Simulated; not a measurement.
# AlN (P6_3mc): Mg_Al, q = +1, part 2 of 2

Aim: the structure, spin and electronic states of Mg_Al in AlN (P6_3mc) with charge +1. The model is a cell of 72 host atoms with 1 Al taken out and 1 Mg put in.

Plane-wave PAW DFT, r2SCAN and HSE06; relaxation and single points of a defect supercell at fixed charge in a uniform background.

So far: Starting point; Relaxing the atoms, r2SCAN.

## (3) Geometry, HSE06

Level of this step: plane-wave PAW DFT, HSE06; relaxation of all atoms of a supercell at fixed charge in a uniform background; PAW set soft_1.

A change of functional changes the forces, most of all where a carrier localises, so the structure is relaxed again under HSE06.

qp1_M2.hrelax/input.yaml reads:

```yaml
crystal:
  checkpoint: "../qp1_M2.relax.run"
  host: checkpoint
total_charge: 1
basis:
  ecutwfc: 420
  xc_grid: 2
hamiltonian:
  xc: hse06
  pseudopotentials: { kind: paw, paw: { folder: soft_1 } }
kpoints:
  mp_grid: { grid: [1, 1, 1], shift: [0.25, 0.25, 0.25] }
magnetization:
  spin_polarized: true
  initial_magnetization: 2
  spin_locking: { lock_magnetization: hard }
scf:
  occupations: { method: fixed }
  max_iter: 80
output:
  forces: true
  charged_corrections:
    epsilon: [4.49, 4.49, 4.72]
    static_epsilon: [8.15, 8.15, 9.65]
    defect_position: [0.444444, 0.555556, 0.499602]
relax:
  f_tol: 0.03
  max_steps: 40
  escape_saddle: false
checkpoint:
  write: "../qp1_M2.hrelax.run"
  compress: false
  write_wavefunctions: true
  write_every: 100000
```

Run with:

```
> dft run input.yaml --threads 8 --pin off --max-ram 18841MiB --backend cpu --events-out ev --progress --plain --runs-dir out
```

Numbers of over 12 decimals in the logs are rounded to 6 here.

Output:

```text
[...]
Warning: kpoints.mp_grid.shift: disabling space-group detection — at a shift other than 0 and half a step a hybrid functional's run that is held to the crystal's symmetry can end above its lowest state, and by default nothing tells of it, so the full k-mesh [...]
crystal.checkpoint: the structure is that of <dir>, a `relax` run, at its step 6: its result, under r2scan at a charge of 1 e; 72 atoms read, 4 with a starting moment; this deck's functional is hse06; [...]
exact exchange: scf.exx.singularity resolves to wigner_seitz, which cuts the screened interaction at the faces of the exchange supercell's Wigner-Seitz cell, so that each pair interacts once, at the shortest of its separations (the periodic images that this [...]
[...]
davidson cushion auto → on  (no smearing: the cushion is to keep the highest requested band from converging to the state above it; pin scf.eigensolver.cushion to override)
Crystal: 72 atoms, lattice volume = 748.907 Å³
Basis set: ecut = 420 eV, 14685 PW (Γ), exchange–correlation on 128×128×144 points (8 copies of the dense FFT grid, shifted against one another)
Bands: 220, of which v1, the nominal top of the filled ones, is band 147 counted from 1 (146 counted from 0)
Symmetry: 1 space group operations
k-points: 1
[...]
Starting moments: Σ|m| = 2 μB on 4 of 72 sites
[...]
SCF iter  19: F=-34663.776220 eV  HF=-34663.776220 eV  |F-HF|=1.48e-8  |Δ(HF+E_count)|=   7.31e-8  Δρ=2.16e-6 (↑1.98e-6 ↓2.16e-6)  dr2=4.04e-8  dr2_m=2.17e-8  M=2.000 μB ∫|m|=2.161 μB  ethr=2.23e-10  ⟨swp⟩=3.0  Hψ=1030  notcnv=0
SCF 1 converged in 19 iterations: F = -34663.776220 eV  dr2 = 4.04e-8
[...]
Starting moments: Σ|m| = 2 μB on 4 of 72 sites; this step starts from the density that it was given
[...]
Exchange kernel: α = 0.2500, screened, ω = 0.2079 Å⁻¹, Wigner–Seitz truncation, v(0) = 858.6100 eV·Å³, q-mesh 1×1×1, nearest image of the exchange supercell L = 9.32 Å, pair-density grid 45×45×48, without the augmentation charges, whose exchange is taken in [...]
Frozen-core exchange: fock
[...]
SCF iter   7: F=-34679.704152 eV  HF=-34679.704212 eV  |F-HF|=6.01e-5  |Δ(HF+E_count)|=   4.97e-5  Δρ=1.04e-4 (↑1.04e-4 ↓6.18e-5)  dr2=9.32e-5  dr2_m=3.50e-5  M=2.000 μB ∫|m|=2.333 μB  ethr=1.43e-7  ⟨swp⟩=4.0  Hψ=1337  notcnv=0
SCF 2 stopped early in 7 iterations: F = -34679.704152 eV  dr2 = 9.32e-5
  Residual-converged pass: ⟨swp⟩=4.0  Hψ=1125  notcnv=0  max |occ|·‖R‖ = 5.9e-6 eV (tolerance 6.7e-6 eV)  dr2=9.41e-5  dr2_m=3.50e-5  dr2_onsite=8.47e-6  max |Δocc| = 0.0e0
hybrid outer 1: dexx = +2.581e-1 eV, tail = 3.53e-4 eV
SCF iter   1: F=—  HF=-34679.702981 eV  |F-HF|=—  |Δ(HF+E_count)|=         —  Δρ=5.59e-5 (↑5.59e-5 ↓2.64e-5)  dr2=4.39e-5  dr2_m=6.07e-6  M=2.000 μB ∫|m|=2.334 μB  β_m=0.30  ethr=6.00e-7  ⟨swp⟩=3.0  Hψ=983  notcnv=0
[...]
SCF iter   8: F=-34679.702988 eV  HF=-34679.702988 eV  |F-HF|=8.89e-9  |Δ(HF+E_count)|=   8.88e-9  Δρ=8.43e-7 (↑6.96e-7 ↓8.43e-7)  dr2=1.23e-8  dr2_m=1.74e-9  M=2.000 μB ∫|m|=2.334 μB  ethr=3.02e-11  ⟨swp⟩=5.0  Hψ=1208  notcnv=0
SCF 3 converged in 8 iterations: F = -34679.702988 eV  dr2 = 1.23e-8
[...]
hybrid outer 2: dexx = +2.119e-5 eV, tail = 4.63e-8 eV, Δε = 5.74e-3 eV (about 1.05e-4 eV left of the loop's levels), ΔF = 7.43e-3 eV/Å (tail 4.12e-4)
WARN: the filled states extend beyond the cell (their overlap across the Brillouin zone is 0.254, against 0 in a metal and nearly 1 for localised states). With one k-point a hybrid's gap, moments and forces can then be wrong. [...]
this state was not tested for a lower state beside it, because the functional holds exact exchange (a hybrid, or Hartree-Fock), whose exchange loop this test does not read (fock_operator); [...]
relax step   1: F+E_penalty+E_count = -34679.70298805 eV  Δ(F+E_penalty+E_count) = +0.000e0 eV  max|allowed force component| = 4.135e-1 eV/Å  Δτ_max = 0.0000 Å  (34 SCF iters, accepted)
[...]
relax step   2: F+E_penalty+E_count = -34679.73091287 eV  Δ(F+E_penalty+E_count) = -2.792e-2 eV  max|allowed force component| = 2.515e-1 eV/Å  Δτ_max = 0.0119 Å  (10 SCF iters, dr2 threshold 1.07e-5 eV, accepted)
relax step   3: F+E_penalty+E_count = -34679.75375901 eV  Δ(F+E_penalty+E_count) = -2.285e-2 eV  max|allowed force component| = 8.388e-2 eV/Å  Δτ_max = 0.0270 Å  (12 SCF iters, dr2 threshold 3.95e-6 eV, accepted)
[...]
relax step   4: F+E_penalty+E_count = -34679.75498381 eV  Δ(F+E_penalty+E_count) = -1.225e-3 eV  max|allowed force component| = 1.254e-2 eV/Å  Δτ_max = 0.0044 Å  (11 SCF iters, accepted)
hybrid SCF converged: 2 outer / 11 inner (+0 warm-up), last move |dexx| = 1.87e-7 eV, tail = 6.54e-8 eV
Magnetization: 2.0000 μB (148.0000 up, 146.0000 down)
Absolute magnetization: 2.3163 μB (∫|ρ↑−ρ↓|, with the PAW one-centre terms)
[...]
Per-site moments (μB) at R_I (Å): [(-3.213725752393437e-5, 0.775967), (-0.000508501, 0.763413), (0.00479698, 0.769659), [... 69 left out ...]
Free energy (F): -34679.754984 eV
[...]
Internal energy: -34679.754984 eV  (E = F + TS)
E sigma→0 (E₀):  -34679.754984 eV
Fermi energy:    6.050673 (↑ 5.989920, ↓ 6.050673) eV
[...]
--- Forces (eV/Å), atoms counted from 1 ---
  atom   1  Al     0.00335002     0.00029709    -0.00117488
  atom   2  Al     0.00464797     0.01097939     0.00434902
  [... 6 atoms left out ...]
  atom   9  Al     0.00356387     0.00295624    -0.00158352
  [... 1 atom left out ...]
  atom  11  N      0.00616405     0.00424927     0.01254245
  [... 1 atom left out ...]
  atom  13  Al    -0.00160936     0.00093162    -0.00453343
  [... 20 atoms left out ...]
  atom  34  Mg    -0.00756783     0.00330507    -0.00621140
  atom  35  N     -0.00082214    -0.00115657     0.00652741
  atom  36  N      0.00501915    -0.00240796     0.00303843
  [... 3 atoms left out ...]
  atom  40  N     -0.00285066    -0.00102468    -0.00382056
  atom  41  Al    -0.00070716    -0.00144817    -0.00009400
  [... 1 atom left out ...]
  atom  43  N     -0.00380460    -0.00497649     0.01077108
  [... 1 atom left out ...]
  atom  45  Al    -0.00297450     0.00254832    -0.00537410
  [... 27 atoms left out ...]
  max |Σ_I F_I| component: 2.32e-4 eV/Å
[...]
--- Band table (eV) ---
[...]
guard bands above this table: 20 of the run's 220 bands. The solve was not asked for them (output.publish_guard_bands: true or output.eigenvalues: true publishes all)
--- Relaxed structure (4 steps of the walk, 4 accepted, 0 SCFs on fresh bases) ---
  F+E_penalty+E_count = -34679.75498381 eV   max|allowed force component| = 1.254e-2 eV/Å
  atoms:
    - { symbol: Al, position: [0.221325, 0.110514, 0.249209], spin: 0.0 }
    - { symbol: Al, position: [0.107459, 0.219583, 0.500002], spin: 0.0 }
    [... 6 atoms left out ...]
    - { symbol: Al, position: [0.218901, 0.442162, 0.249185], spin: 0.0 }
    [... 1 atom left out ...]
    - { symbol: N, position: [0.206385, 0.435587, 0.438202], spin: 0.319149 }
    [... 1 atom left out ...]
    - { symbol: Al, position: [0.213720, 0.440112, 0.751576], spin: 0.0 }
    [... 20 atoms left out ...]
    - { symbol: Mg, position: [0.442742, 0.556628, 0.491338], spin: 0.0 }
    - { symbol: N, position: [0.567456, 0.432219, 0.434330], spin: 0.659574 }
    - { symbol: N, position: [0.444403, 0.555359, 0.193884], spin: 0.0 }
    [... 3 atoms left out ...]
    - { symbol: N, position: [0.444556, 0.555339, 0.709069], spin: 0.680851 }
    - { symbol: Al, position: [0.557552, 0.780812, 0.249080], spin: 0.0 }
    [... 1 atom left out ...]
    - { symbol: N, position: [0.564170, 0.793435, 0.438280], spin: 0.340426 }
    [... 1 atom left out ...]
    - { symbol: Al, position: [0.559631, 0.785985, 0.751827], spin: 0.0 }
    [... 27 atoms left out ...]
```

It took 12 min on 8 threads of Arm Neoverse V1, shared host; peak memory 3.5 GiB.

Relaxation path:

```tsv
step	energy less that of the first step (eV)	largest force component (eV/Å)
1	0.0000	0.4135
2	-0.0279	0.2515
3	-0.0508	0.0839
4	-0.0520	0.0125
```

The atoms that moved most (Å):

```tsv
atom	dx	dy	dz	length
Al33	0.001	0.000	-0.033	0.033
N35	0.025	-0.016	-0.013	0.033
N40	0.001	-0.001	0.032	0.032
Al37	0.021	-0.012	0.016	0.029
Al26	-0.007	-0.027	0.005	0.028
Mg34	-0.008	0.005	-0.026	0.028
Al58	0.021	0.015	0.006	0.027
Al45	-0.001	0.026	0.005	0.027
```

The largest force component ends at 0.0125 eV/Å, within the tolerance of 0.03 eV/Å. The energy fell by 0.05 eV.

Neighbours of Mg34 at the end:

```tsv
atom	distance (Å)
N11	1.980
N43	1.983
N35	2.089
N40	2.168
N36	2.962
Al9	3.013
Al41	3.015
Al33	3.091
Al10	3.098
Al42	3.100
Al2	3.134
Al66	3.138
```

## (4) Levels and charges at this geometry

This run also reports how far each state near the gap is spread, and the spin density at the nuclei.

qp1_M2.hyb/input.yaml reads:

```yaml
crystal:
  checkpoint: "../qp1_M2.hrelax.run"
  host: checkpoint
total_charge: 1
basis:
  ecutwfc: 420
  xc_grid: 2
hamiltonian:
  xc: hse06
  pseudopotentials: { kind: paw, paw: { folder: soft_1 } }
kpoints:
  mp_grid: { grid: [1, 1, 1], shift: [0.25, 0.25, 0.25] }
magnetization:
  spin_polarized: true
  initial_magnetization: 2
  spin_locking: { lock_magnetization: hard }
scf:
  occupations: { method: fixed }
  max_iter: 80
output:
  forces: true
  charged_corrections:
    epsilon: [4.49, 4.49, 4.72]
    static_epsilon: [8.15, 8.15, 9.65]
    defect_position: [0.444444, 0.555556, 0.499602]
  eigenvalues: true
  eigenstates: { localisation: true }
  populations: true
  efg: {}
  write_density: true
  write_potential: true
  volumetric_format: npy
checkpoint:
  read: "../qp1_M2.hrelax.run"
  write: "../qp1_M2.hyb.run"
  compress: false
  write_wavefunctions: false
  write_every: 100000
```

Output:

```text
[...]
Warning: checkpoint.read: spin seed differs: saved <digest>, current <digest>; [...]
[...]
Crystal: 72 atoms, lattice volume = 748.907 Å³
Basis set: ecut = 420 eV, 14685 PW (Γ), exchange–correlation on 128×128×144 points (8 copies of the dense FFT grid, shifted against one another)
Bands: 220, of which v1, the nominal top of the filled ones, is band 147 counted from 1 (146 counted from 0)
Symmetry: 1 space group operations
k-points: 1
[...]
Stability of the state it starts from, as read at its close in the collinear treatment: not read, because the functional holds exact exchange (a hybrid, or Hartree-Fock), whose exchange loop this test does not read (fock_operator); its run was given moments
[...]
Frozen-core exchange: fock
[...]
atom  42  Al V_zz =    -0.888629   η = 0.3214   by run symmetry: not_imposed
[...]
atom  43  N  V_zz =    +1.730781   η = 0.3264   by run symmetry: not_imposed
[...]
F Makov-Payne    = n/a  (the rows are of the electrons' constant alone; dft place-levels tells what screens the charge)
[...]
--- Band table (eV) ---
[...]
--- Löwdin populations: 72 sites ---
  site symbol       q [e]    m [muB]
     0     Al      1.8746    -0.0014
     1     Al      1.8961    -0.0080
  [... 6 atoms left out ...]
     8     Al      1.9063    -0.0051
     9     Al      1.9030    -0.0066
    10      N      6.1368     0.1599
  [... 22 atoms left out ...]
    33     Mg      8.3822    -0.0276
    34      N      5.8890     0.6562
    35      N      6.0407     0.0176
  [... 3 atoms left out ...]
    39      N      5.8671     0.6734
    40     Al      1.9063    -0.0056
    41     Al      1.9034    -0.0077
    42      N      6.1296     0.1756
  [... 29 atoms left out ...]
  spilling = 0.008129 (of n_electrons = 294.000000)
[key lines of the parts left out:]
Magnetization: 2.0000 μB (148.0000 up, 146.0000 down)
Free energy (F): -34679.754984 eV
Fermi energy:    6.050676 (↑ 5.989914, ↓ 6.050676) eV
```

Wall time 2.5 min (8 threads); peak memory 3.1 GiB; 19 min of CPU time.

From eigenstates.tsv, first k-point; energies on the run's zero. The participation number counts the atoms that a state is spread over, of 72; bands count from 0.

```tsv
spin	band	energy (eV)	occupation	participation	largest share on	share
down	140	5.637	1.00	39.4	N63	0.05
down	141	5.745	1.00	38.7	N43	0.07
down	142	5.796	1.00	36.5	N36	0.07
down	143	5.838	1.00	36.4	N11	0.07
down	144	5.913	1.00	35.0	N23	0.06
down	145	6.051	1.00	34.2	N11	0.08
down	146	7.021	0.00	8.9	N35	0.24
down	147	7.310	0.00	5.3	N40	0.35
down	148	12.923	0.00	65.4	Al37	0.03
down	149	12.964	0.00	67.8	Al45	0.02
down	150	13.142	0.00	66.8	N64	0.03
up	142	5.607	1.00	41.3	N20	0.05
up	143	5.644	1.00	37.8	N51	0.06
up	144	5.793	1.00	41.4	N28	0.05
up	145	5.799	1.00	41.8	N4	0.04
up	146	5.864	1.00	36.5	N23	0.05
up	147	5.990	1.00	40.6	N68	0.04
up	148	12.914	0.00	65.3	Al37	0.03
up	149	12.956	0.00	67.4	Al45	0.03
up	150	13.094	0.00	64.4	N64	0.03
up	151	13.181	0.00	64.8	Al18	0.03
up	152	13.248	0.00	63.8	Al61	0.03
```

Under HSE06 at one point at (¼, ¼, ¼), the highest filled state is spin down, spread over 34 of 72 atoms, and the lowest empty one, 0.97 eV above it, is spin down, spread over 9 of 72 atoms.

Löwdin populations of the atoms near the centre, and their excess over far atoms of the same element, which can also hold differences between inequivalent host sites (the log counts sites from 0):

```tsv
atom	distance from the centre (Å)	electrons	excess
Mg34	0.09	8.382	-
N43	2.01	6.130	0.093
N11	2.02	6.137	0.101
N40	2.09	5.867	-0.169
N35	2.09	5.889	-0.147
N36	3.04	6.041	0.005
Al41	3.09	1.906	0.030
Al9	3.09	1.906	0.030
```

The largest moments in the atoms' spheres: N40 0.46, N35 0.44, N43 0.12, N11 0.11, N27 0.08, N59 0.07 μB.

Isotropic hyperfine couplings from the contact spin densities (Fermi contact term with core polarisation, no dipolar part), the largest:

```tsv
atom	isotope	distance from the centre (Å)	contact spin density (e/Å³)	A (MHz)
Al26	27Al	3.16	-0.176	-15.2
Al58	27Al	3.16	-0.171	-14.8
Al13	27Al	3.12	-0.153	-13.2
Mg34	25Mg	0.09	-0.645	13.1
Al45	27Al	3.12	-0.151	-13.1
Al37	27Al	3.14	-0.151	-13.0
Al33	27Al	3.14	-0.129	-11.1
N40	14N	2.09	0.308	7.4
N35	14N	2.09	0.307	7.3
Al42	27Al	3.12	-0.0848	-7.3
```

Spin density in the ac plane at fractional y = 0.556, through the centre, with atoms of Al and N and Mg within 0.45 Å of it.

Values in units of 1e-1 e/Å³, 13 rows by 16 columns, each cell a mean:
```
0.0 0.0 0.0 0.0 0.0 0.0 0.0 0.0 0.0 0.0 0.0 0.0 0.0 0.0 0.0 0.0
0.0 0.0 0.0 0.0 0.0 0.0 0.0 0.0 0.0 0.0 0.0 0.0 0.0 0.0 0.0 0.0
0.0 0.0 0.0 0.0 0.0 0.1 1.0 1.9 0.4 0.0 0.0 0.0 0.0 0.0 0.0 0.0
0.0 0.0 0.0 0.0 0.0 0.0 2.0 5.2 0.5 0.0 0.0 0.0 0.0 0.0 0.0 0.0
0.0 0.0 0.0 0.0 0.0 0.1 2.0 4.2 0.7 0.0 0.0 0.0 0.0 0.0 0.0 0.0
0.0 0.0 0.0 0.0 0.0 0.0 0.2 0.3 0.1 0.0 0.0 0.0 0.0 0.0 0.0 0.0
0.0 0.0 0.0 0.0 0.0 0.0 0.0 0.0 0.1 0.3 0.1 0.0 0.0 0.0 0.0 0.0
0.0 0.0 0.0 0.0 0.0 0.0 0.0 0.0 0.1 0.3 0.0 0.0 0.0 0.0 0.0 0.0
0.0 0.0 0.0 0.0 0.0 0.0 0.0 0.0 0.0 0.0 0.0 0.0 0.0 0.0 0.0 0.0
0.0 0.0 0.0 0.0 0.0 0.0 0.0 0.1 0.0 0.0 0.0 0.0 0.1 0.0 0.0 0.0
0.0 0.1 0.1 0.0 0.0 0.0 0.1 0.1 0.1 0.0 0.0 0.1 0.2 0.1 0.0 0.0
0.0 0.0 0.0 0.0 0.0 0.0 0.0 0.0 0.0 0.0 0.0 0.0 0.0 0.0 0.0 0.0
0.0 0.0 0.0 0.0 0.0 0.0 0.0 0.0 0.0 0.0 0.0 0.0 0.0 0.0 0.0 0.0
```
Columns run along a (9.3 Å), rows up along c (10.0 Å). Atoms in or near the plane, at fractional coordinates: Al at (0.11, 0.50), N at (0.11, 0.19), Al at (0.11, 0.00), N at (0.11, 0.69), Mg at (0.44, 0.49), N at (0.44, 0.19), Al at (0.44, 0.00), N at (0.44, 0.71), Al at (0.79, 0.50), N at (0.78, 0.19), Al at (0.78, 0.00), N at (0.78, 0.69).

Valence density in the ac plane at fractional y = 0.556, through the centre, with atoms of Al and N and Mg within 0.45 Å of it. It is the smooth field of the valence electrons, not physical close to the nuclei.

Ten steps, logarithmic in the rise over the least value, from '0' (0 e/Å³) to '9' (19 e/Å³), each cell a mean:
```
21000122210001222210001222
21001122211001222210001222
10000111110000111110001111
00000001000000001000000011
01111100011221100011111000
13343210124443210123432100
24565311135664211235653211
24665310124554210245654211
13554200012332100124542100
12232100001110000012321000
01111000002541000001110000
10000111117995001110001111
21000122127994111210001222
21001122112441112211001222
10000111100000011110001111
00000000000000000000000011
01111100011111000011111000
12343210123443100123432100
24565311135654211235653211
24665310135664211245654211
13554210123543100134543100
12232100012221100012321000
01111000000010000011111000
10000111110000111110001111
```
Columns run along a (9.3 Å), rows up along c (10.0 Å). Atoms in or near the plane, at fractional coordinates: Al at (0.11, 0.50), N at (0.11, 0.19), Al at (0.11, 0.00), N at (0.11, 0.69), Mg at (0.44, 0.49), N at (0.44, 0.19), Al at (0.44, 0.00), N at (0.44, 0.71), Al at (0.79, 0.50), N at (0.78, 0.19), Al at (0.78, 0.00), N at (0.78, 0.69).

Electrostatic potential energy in the ac plane at fractional y = 0.556, through the centre, with atoms of Al and N and Mg within 0.45 Å of it. With pseudopotentials it is smooth inside the atoms' cores, unlike the true potential.

Ten even steps from '_' (-41 eV) to '@' (11 eV), each cell a mean:
```
%%##%%@@####@@@@@@####@@%%**%%@@@@%%##%%@@%%**%%@@@@
@@##****##%%@@@@@@%%##****##@@@@@@@@%%******%%@@@@@@
@@@@%%%%@@@@@@@@@@@@@@%%%%@@@@@@@@@@@@@@%%@@@@@@@@@@
@@@@@@@@@@@@@@@@@@@@@@@@@@@@@@@@@@@@@@@@@@@@@@@@@@@@
@@@@@@@@@@@@%%%%%%@@@@@@@@@@@@%%%%%%@@@@@@@@@@@@%%%%
%%@@####%%@@%%##%%@@**--==##%%####%%@@%%##%%@@%%####
%%**....==%%%%%%%%%%--____++%%%%%%%%##--__--##%%##%%
@@++____--@@@@@@@@@@==....**@@@@@@@@##..__..##@@@@@@
@@%%++==##@@@@@@@@@@%%####@@@@@@@@@@@@**==**@@@@@@@@
@@%%####%%@@@@@@@@@@%%%%%%@@@@@@@@@@@@%%####%%@@@@@@
%%**####**%%@@@@@@%%++::--##%%@@@@@@##**%%####%%@@@@
####@@@@%%##@@@@@@##______--%%@@@@%%**%%@@@@**%%@@@@
%%##%%@@####@@@@@@##..____--%%@@@@@@####@@%%**%%@@@@
@@##****##%%@@@@@@%%**--==##@@@@@@@@%%##****%%@@@@@@
@@@@%%%%@@@@@@@@@@@@@@%%%%@@@@@@@@@@@@@@%%@@@@@@@@@@
@@@@@@@@@@@@@@@@@@@@@@@@@@@@@@@@@@@@@@@@@@@@@@@@@@@@
@@@@@@@@@@@@%%%%%%@@@@@@@@@@@@%%%%@@@@@@@@@@@@@@%%%%
%%@@####%%@@%%##%%@@%%**##%%%%####%%@@%%##%%@@%%####
%%**....==%%%%##%%%%==__..**%%%%##%%##--__--##%%##%%
@@++____--%%@@@@@@%%--__..++@@@@%%@@##::__..##@@@@@@
@@%%++==##@@@@@@@@@@##++++%%@@@@@@@@@@**==**@@@@@@@@
@@%%####%%@@@@@@@@@@%%####%%@@@@@@@@@@%%##%%@@@@@@@@
%%**####**%%@@@@@@##**####**%%@@@@@@##########@@@@@@
####@@@@%%##@@@@@@##%%@@@@####@@@@%%**%%@@@@**%%@@@@
```
Columns run along a (9.3 Å; values clipped at the 3rd and 97th percentile), rows up along c (10.0 Å). Atoms in or near the plane, at fractional coordinates: Al at (0.11, 0.50), N at (0.11, 0.19), Al at (0.11, 0.00), N at (0.11, 0.69), Mg at (0.44, 0.49), N at (0.44, 0.19), Al at (0.44, 0.00), N at (0.44, 0.71), Al at (0.79, 0.50), N at (0.78, 0.19), Al at (0.78, 0.00), N at (0.78, 0.69).

## (5) Outcome

```json
{
 "charge": "+1",
 "total moment": "2.00 μB, locked in the input",
 "energy gained in the first finished relaxation of this state as set up": "2.41 eV, from the randomly displaced start",
 "largest displacement from the ideal sites (HSE06)": "0.21 Å, counted against the far atoms",
 "neighbours of Mg34 (HSE06)": "N 1.98, N 1.98, N 2.09, N 2.17, N 2.96, Al 3.01, Al 3.02 Å",
 "move of Mg34 off its site": "0.09 Å",
 "highest filled state at the first k-point": "spin down, spread over 34 of 72 atoms",
 "lowest empty state at the first k-point": "0.97 eV above it, spin down, spread over 9 of 72 atoms",
 "largest moment in an atom's sphere": "0.46 μB on N40, 2.1 Å from the centre; 1 other comes within a tenth of that",
 "largest contact hyperfine coupling": "-15.2 MHz (27Al, Al26)"
}
```

What this shows: At charge +1 the cell relaxes by 2.41 eV from its start (a figure that depends in part on that start) in its first finished relaxation; after the last one (HSE06) atoms stand up to 0.21 Å from the ideal sites; at the first k-point the highest filled state is spread over 34 of 72 atoms and the lowest empty one lies 0.97 eV above it. The energy fell by 2.407 eV from the randomly displaced start; against the sites as typed, N35 ends farthest off, by 0.17 Å, once the mean shift is taken out. Under HSE06, first to last step the energy falls by 0.052 eV; the largest move, 0.033 Å, is that of Al33 and 1 other atom alike. Limits: one k-point off the zone centre stands for the whole zone.

[Logs are printed without paths, hosts, clocks, repeated set-up lines and the standing remarks that a program may print on its own settings, such as how far it seeks lower states.]

[Hosts, paths, dates, database ids (printed as entryN), source tags and the programs' standing remarks are cut or masked in the printed files.]

[A defect's name tells the site on which it was built; relaxed atoms can leave that site.]

[For some hosts the program warned that the k-mesh of the response run may be too coarse for force constants and the static dielectric constant; such warnings are not shown here.]
